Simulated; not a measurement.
## Structural relaxation of Pnnm (COD entry) AlH3, size series (432 atoms)

How does Pnnm (COD entry) AlH3, size series (432 atoms) relax, and what do bonds, charges and levels look like afterwards?

Main program and level: unnamed code; Kohn-Sham DFT, PBE, PAW (set soft_2), plane waves.

## Step 1: The starting structure

The cell holds 432 atoms: 108 Al and 324 H. Its edges and angles: a = 16.142 Å, b = 14.711 Å, c = 17.325 Å, α = 90.0°, β = 90.0°, γ = 90.0°. It derives from AlH3 (Pnnm, COD entry), repeated 3×2×3. Pnnm (COD entry) AlH3 (cell 5.381, 7.356, 5.775, 90, 90, 90), 3 x 2 x 3 conventional cells; ideal positions.

What the set-up can't give: Only the Γ point is sampled, in a cell whose shortest periodic width is 15 Å.

## Step 2: Single point at the start

The forces at the start show how far the geometry lies from a minimum of this functional.

The input, input.yaml:

```yaml
crystal:
  lattice:
    - [16.1418, 0.0, 0.0]
    - [0.0, 14.711, 0.0]
    - [0.0, 0.0, 17.3253]
  atoms:
    - { symbol: Al, position: [0.0, 0.0, 0.16667] }
    - { symbol: Al, position: [0.16667, 0.25, 0.0] }
    - { symbol: Al, position: [0.26247, 0.04243, 0.0] }
    - { symbol: Al, position: [0.07086, 0.45757, 0.0] }
    [... 422 atom lines left out ...]
    - { symbol: H, position: [0.80213, 0.8151, 0.83333] }
    - { symbol: H, position: [0.86453, 0.6849, 0.83333] }
    - { symbol: H, position: [0.875, 0.63875, 0.66667] }
    - { symbol: H, position: [0.79167, 0.86125, 0.66667] }
    - { symbol: H, position: [0.95833, 0.88875, 0.83333] }
    - { symbol: H, position: [0.70833, 0.61125, 0.83333] }
kpoints:
  mp_grid: { grid: [1, 1, 1] }
hamiltonian:
  xc: pbe
scf:
  occupations: { method: fixed }
output:
  forces: true
  stress: true
  populations: true
  dos:
    method: { smearing: { sigma: 0.08 } }
    de: 0.1
    projected: { site_lists: { Al: [Al], H: [H] } }
  eigenvalues: true
```

Command:

```console
> dft run input.yaml --threads 4 --pin off --max-ram 8192MiB --backend cpu --events-out ev --progress --plain --runs-dir out
```

The job ended after 3.5 min (4 threads of Arm Neoverse V1, shared host; peak memory 6 GiB; 13 min of CPU time).

The program notes that it cut back its work space to fit the memory limit and positions were snapped to a detected symmetry.

Read from the output:

```yaml
free_energy: -63176.5407 eV
free_energy_per_atom: -146.2420 eV/atom
scf_cycles: 7
pressure: 0.1866 GPa
r_m_s_force_component: 0.3613 eV/Å
longest_force: 0.7527 eV/Å
fermi_energy: 0.5303 eV
spacing_of_highest_filled_and_lowest_empty_level: 3.327 eV
spilling_of_the_projection: 0.01208
```

The r.m.s. force component of 0.36 eV/Å and the pressure of 0.19 GPa set the starting point.

Length of the force by element:

| element | coordination | atoms | mean length of the force (eV/Å) | spread | least | most |
| --- | --- | --- | --- | --- | --- | --- |
| Al | all | 108 | 0.397 | 0.280 | 0 | 0.595 |
| H | all | 324 | 0.627 | 0.226 | 0 | 0.753 |

## Step 3: Relaxation

With the cell held, the atoms are moved downhill towards a nearby minimum.

input.yaml, the sections that differ from step 2:

```yaml
output:
  forces: true
relax:
  f_tol: 0.03
  max_steps: 170
# crystal, kpoints, hamiltonian, scf: as in step 2
```

The job ended after 3.7 min (4 threads; peak memory 5.5 GiB).

Relaxation path:

| step | energy less that of the first step (eV) | largest force component (eV/Å) |
| --- | --- | --- |
| 1 | 0.0000 | 0.7502 |
| 2 | -14.2256 | 0.2962 |
| 3 | -15.1788 | 0.0809 |
| 4 | -15.3922 | 0.0180 |

The atoms that moved most (Å):

| atom | dx | dy | dz | length |
| --- | --- | --- | --- | --- |
| H69 | 0.277 | 0.182 | 0.000 | 0.331 |
| H21 | 0.277 | 0.182 | 0.000 | 0.331 |
| H45 | 0.277 | 0.182 | 0.000 | 0.331 |
| H358 | -0.277 | -0.182 | 0.000 | 0.331 |
| H23 | -0.277 | 0.182 | 0.000 | 0.331 |
| H310 | -0.277 | -0.182 | 0.000 | 0.331 |
| H47 | -0.277 | 0.182 | 0.000 | 0.331 |
| H71 | -0.277 | 0.182 | 0.000 | 0.331 |

The relaxation changed the energy by -35.6 meV/atom, and atoms moved by 0.18 Å r.m.s., 0.33 Å at most.

## Step 4: Structure statistics after relaxation

Bonds before and after, by the cutoffs listed below:

| pair | bonds before | bonds after | mean before (Å) | mean after (Å) | spread before (Å) | spread after (Å) |
| --- | --- | --- | --- | --- | --- | --- |
| H-Al | 648 | 648 | 1.737 | 1.721 | 0.053 | 0.022 |

Density 1.31 g/cm³, 9.523 Å³ an atom.

g(r), total and by pair (bins of 0.2 Å):

| r (Å) | total | H-H | H-Al | Al-Al |
| --- | --- | --- | --- | --- |
| 1.60 | 0.90 | 0.00 | 2.40 | 0.00 |
| 1.80 | 2.95 | 0.00 | 7.85 | 0.00 |
| 2.00 | 0.00 | 0.00 | 0.00 | 0.00 |
| 2.20 | 0.00 | 0.00 | 0.00 | 0.00 |
| 2.40 | 3.35 | 5.96 | 0.00 | 0.00 |
| 2.60 | 0.86 | 1.37 | 0.00 | 1.47 |
| 2.80 | 0.00 | 0.00 | 0.00 | 0.00 |
| 3.00 | 0.56 | 0.53 | 0.71 | 0.00 |
| 3.20 | 0.51 | 0.00 | 0.69 | 4.01 |
| 3.40 | 1.19 | 1.64 | 0.29 | 2.61 |
| 3.60 | 1.23 | 1.00 | 1.77 | 0.00 |
| 3.80 | 1.47 | 0.32 | 3.44 | 0.00 |
| 4.00 | 1.17 | 1.10 | 1.46 | 0.00 |
| 4.20 | 0.86 | 1.40 | 0.19 | 0.00 |
| 4.40 | 1.04 | 1.16 | 1.04 | 0.00 |
| 4.60 | 0.74 | 0.69 | 0.15 | 4.71 |
| 4.80 | 1.16 | 1.38 | 0.87 | 0.85 |
| 5.00 | 0.56 | 0.64 | 0.54 | 0.00 |
| 5.20 | 0.84 | 0.67 | 1.00 | 1.51 |
| 5.40 | 1.37 | 1.47 | 1.05 | 2.45 |
| 5.60 | 0.91 | 1.19 | 0.64 | 0.00 |
| 5.80 | 1.24 | 1.17 | 1.31 | 1.51 |
| 6.00 | 1.16 | 0.62 | 2.16 | 0.00 |
| 6.20 | 0.82 | 0.64 | 1.23 | 0.00 |
| 6.40 | 1.04 | 1.38 | 0.42 | 1.76 |
| 6.60 | 0.84 | 1.03 | 0.62 | 0.45 |
| 6.80 | 1.11 | 1.02 | 1.10 | 1.98 |
| 7.00 | 1.08 | 0.83 | 1.65 | 0.00 |

Bonds by pair of elements; cutoffs follow the first minimum of g(r), held within bounds set by covalent radii, and pairs that aren't listed don't count as bonded:

| pair A-B | cutoff (Å) | bonds | mean length (Å) | spread (Å) | shortest (Å) | B about A | A about B |
| --- | --- | --- | --- | --- | --- | --- | --- |
| H-Al | 2.17 | 648 | 1.72 | 0.022 | 1.68 | 2 | 6 |

How many atoms have how many bonded neighbours:

| element | mean | 2 | 6 |
| --- | --- | --- | --- |
| Al | 6 | 0 | 108 |
| H | 2 | 324 | 0 |

Bond angles, per cent of each kind in bins of 5°:

| angle (°) | H-Al-H | Al-H-Al |
| --- | --- | --- |
| 80–85 | 4.4 | 0.0 |
| 85–90 | 35.6 | 0.0 |
| 90–95 | 35.6 | 0.0 |
| 95–100 | 4.4 | 22.2 |
| 100–105 | 0.0 | 0.0 |
| 105–110 | 0.0 | 0.0 |
| 110–115 | 0.0 | 0.0 |
| 115–120 | 0.0 | 0.0 |
| 120–125 | 0.0 | 0.0 |
| 125–130 | 0.0 | 0.0 |
| 130–135 | 0.0 | 44.4 |
| 135–140 | 0.0 | 0.0 |
| 140–145 | 0.0 | 0.0 |
| 145–150 | 0.0 | 0.0 |
| 150–155 | 0.0 | 0.0 |
| 155–160 | 0.0 | 0.0 |
| 160–165 | 0.0 | 0.0 |
| 165–170 | 0.0 | 22.2 |
| 170–175 | 4.4 | 0.0 |
| 175–180 | 15.6 | 11.1 |

Bond angles (no mean is given where the spread exceeds 20°):

| angle | count | mean (°) | spread (°) |
| --- | --- | --- | --- |
| H-Al-H | 1620 | - | - |
| Al-H-Al | 324 | - | - |

First main peaks of g(r), for some of the pairs, lie near 2.44 Å (H-H) and 1.72 Å (H-Al). By these cutoffs all Al atoms have 6 and all H atoms have 2 bonded neighbours.

## Step 5: Single point at the relaxed geometry

One more single point at the end of the walk gives the fuller output and checks the residual forces.

The input, input.yaml:

```yaml
crystal:
  lattice:
    - [16.1418, 0.0, 0.0]
    - [0.0, 14.711, 0.0]
    - [0.0, 0.0, 17.3253]
  atoms:
    - { symbol: Al, position: [1.0, 1.0, 0.16667] }
    - { symbol: Al, position: [0.16667, 0.25, 1.0] }
    - { symbol: Al, position: [0.26295, 0.04326, 1.0] }
    - { symbol: Al, position: [0.07039, 0.45674, 1.0] }
    [... 422 atom lines left out ...]
    - { symbol: H, position: [0.79981, 0.81967, 0.83333] }
    - { symbol: H, position: [0.86686, 0.68033, 0.83333] }
    - { symbol: H, position: [0.89214, 0.65109, 0.66667] }
    - { symbol: H, position: [0.77452, 0.84891, 0.66667] }
    - { symbol: H, position: [0.94119, 0.90109, 0.83333] }
    - { symbol: H, position: [0.72548, 0.59891, 0.83333] }
kpoints:
  mp_grid: { grid: [1, 1, 1] }
hamiltonian:
  xc: pbe
scf:
  occupations: { method: fixed }
output:
  forces: true
  stress: true
  populations: intrinsic
  dos:
    method: { smearing: { sigma: 0.08 } }
    de: 0.1
    projected: { site_lists: { Al: [Al], H: [H] } }
  eigenvalues: true
  write_density: true
  write_potential: true
  volumetric_format: npy
```

Elapsed: 4.7 min, on 4 threads; peak memory 6 GiB.

Numbers from this run:

| Item | Value |
| --- | --- |
| free energy | -63191.9329 eV |
| free energy per atom | -146.2776 eV/atom |
| SCF cycles | 8 |
| pressure | 1.291 GPa |
| r.m.s. force component | 0.00706 eV/Å |
| longest force | 0.0224 eV/Å |
| Fermi energy | 0.5051 eV |
| gap (highest filled to lowest empty level) | 3.411 eV |

Intrinsic-atomic-orbital charges by element:

| element | coordination | atoms | mean charge (e) | spread | least | most |
| --- | --- | --- | --- | --- | --- | --- |
| Al | all | 108 | 0.701 | 0.0218 | 0.685 | 0.732 |
| H | all | 324 | -0.234 | 0.0263 | -0.277 | -0.197 |

States in the cell by windows of 1 eV, zero at the Fermi level; the larger projections on atomic orbitals stand beside the total:

| from (eV) | to (eV) | total | H s | Al p | Al s |
| --- | --- | --- | --- | --- | --- |
| -10 | -9 | 0.0 | 0.0 | 0.0 | 0.0 |
| -9 | -8 | 14.1 | 7.5 | 1.4 | 5.0 |
| -8 | -7 | 57.6 | 27.8 | 10.3 | 18.8 |
| -7 | -6 | 35.1 | 17.1 | 8.4 | 9.2 |
| -6 | -5 | 59.9 | 29.9 | 15.5 | 13.8 |
| -5 | -4 | 37.1 | 19.6 | 9.1 | 8.1 |
| -4 | -3 | 122.1 | 64.2 | 51.2 | 5.3 |
| -3 | -2 | 102.2 | 62.0 | 36.7 | 2.7 |
| -2 | -1 | 121.5 | 84.7 | 30.7 | 4.7 |
| -1 | 0 | 95.9 | 80.6 | 12.0 | 1.8 |
| 0 | 1 | 2.5 | 2.2 | 0.2 | 0.0 |
| 1 | 3 | 0.0 | 0.0 | 0.0 | 0.0 |
| 3 | 4 | 16.8 | 1.2 | 5.3 | 9.8 |
| 4 | 5 | 81.4 | 8.5 | 28.7 | 37.8 |

The curve was stored every 0.100 eV, coarse against its broadening of 0.08 eV, so these counts are rough.

With fixed occupations the program's Fermi level is the highest filled level; weight inside the gap is the broadening of levels at its edges.

The levels nearest the highest filled one (over half full), pooled over k-points and spins:

| level less the highest filled one (eV) | occupation |
| --- | --- |
| -0.154 | 2 |
| -0.154 | 2 |
| -0.154 | 2 |
| -0.154 | 2 |
| 0 | 2 |
| 0 | 2 |
| 3.41 | 0 |
| 3.41 | 0 |
| 3.52 | 0 |
| 3.52 | 0 |
| 3.72 | 0 |
| 3.74 | 0 |

Mean intrinsic-atomic-orbital charges: Al +0.70, H -0.23 e. The largest share in the top eV of filled states is H s (86 % of the projected weight), and in the lowest eV of empty states Al s (55 % of the projected weight).

## Step 6: Outcome

```yaml
energy_change_in_the_relaxation: -35.63 meV/atom
r_m_s_displacement: 0.18 Å
largest_displacement: 0.331 Å
free_energy_per_atom: -146.2776 eV/atom
density: 1.308 g/cm³
pressure: 1.291 GPa
r_m_s_force_component: 0.00706 eV/Å
spacing_of_highest_filled_and_lowest_empty_level: 3.411 eV
wall_time_of_the_3_dft_runs: 12 min
```

In words: Relaxation lowers the energy by 35.6 meV/atom and moves atoms by 0.18 Å r.m.s.; the r.m.s. force component goes from 0.36 to 0.0071 eV/Å, the pressure goes from 0.19 to 1.3 GPa, and the gap from 3.33 to 3.41 eV. By the final cutoffs no bond was broken or made. First to last step the energy falls by 15.392 eV; the largest move, 0.33 Å, is that of H21, with 71 other atoms within 2 % of it. The H-Al bonds go from 1.737 Å (spread 0.053) to 1.721 Å (spread 0.022). By these cutoffs all Al atoms have 6 and all H atoms have 2 bonded neighbours. Between filled and empty levels lie 3.41 eV at Γ alone; the mesh holds the band edges only if they fold onto it, so the gap at this level can be narrower or closed, while semilocal functionals tend to narrow gaps against experiment.

[Logs are printed without paths, hosts, clocks, repeated set-up lines and the standing remarks that a program may print on its own settings, such as how far it seeks lower states.]

[Hosts, paths, dates, database ids (printed as entryN), source tags and the programs' standing remarks are cut or masked in the printed files.]
